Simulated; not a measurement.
System: GdSe, space group Fm-3m.

```xyz
4
Lattice="0.0000 2.8855 2.8855 2.8855 0.0000 2.8855 5.7710 5.7710 0.0000" Properties=species:S:1:pos:R:3 pbc="T T T"
Gd    0.0000    0.0000    0.0000
Gd    2.8855    2.8855    0.0000
Se    2.8855    2.8855    2.8855
Se    5.7710    5.7710    2.8855
```

Computed with an electronic-structure code: PBE with U = 6 eV on Gd f; plane-wave spin-polarised DFT, collinear, PAW, self-consistent single point; PAW set soft_1. Run with cutoff 420 eV, 8×8×4 k-mesh, Fermi-Dirac occupations, smearing width 0.05 eV, search for lower states off, initial order antiferro q=(0,0,1/2) +-, supercell matrix ([1, 0, 0], [0, 1, 0], [0, 0, 2]), start orbitals atoms, PAW set soft 1, starting moments 7 -7 0 0 μB. Functional: PBE with U = 6 eV on Gd f. The cell is a database entry; whether it is the phase that this substance takes at low temperature was not checked, so the results belong to this structure alone. The program's own search for lower states was off in the run that this rests on. The 4f shell is half filled, so it carries no orbital moment to first order.

**Question.** Predict the site moment.

By Hund's rule a half-filled 4f shell holds seven parallel spins, so Gd carries about 7 μB. Opposed moments of equal size cancel, so the cell has no net moment. Symmetry leaves 2 kinds of site among the 4 atoms, and equivalent atoms carry values of equal size. Of the site moment by atom, the largest in size is 7.12 μB, on Gd1.

Site moment by atom:

```
atom  site moment (μB)
 Gd1              7.12
 Gd2             -7.12
 Se3              0.00
 Se4              0.00
```

The run (SCF, PBE+U, spin-polarised, GdSe, 4 atoms, k-mesh 8×8×4, cutoff 420 eV) took 3.4 s on 4 threads of Arm Neoverse V2, shared host.

[Logs and program files are shortened in this print: banners, set-up blocks, solver, clock and traceback lines can be left out without a mark of their own.]

[Logs are printed without paths, hosts, clocks, repeated set-up lines and the standing remarks that a program may print on its own settings, such as how far it seeks lower states.]

[Hosts, paths, dates, database ids (printed as entryN), source tags and the programs' standing remarks are cut or masked in the printed files.]

[Where a cell is said to come from a database of computed structures, the database is the Materials Project.]
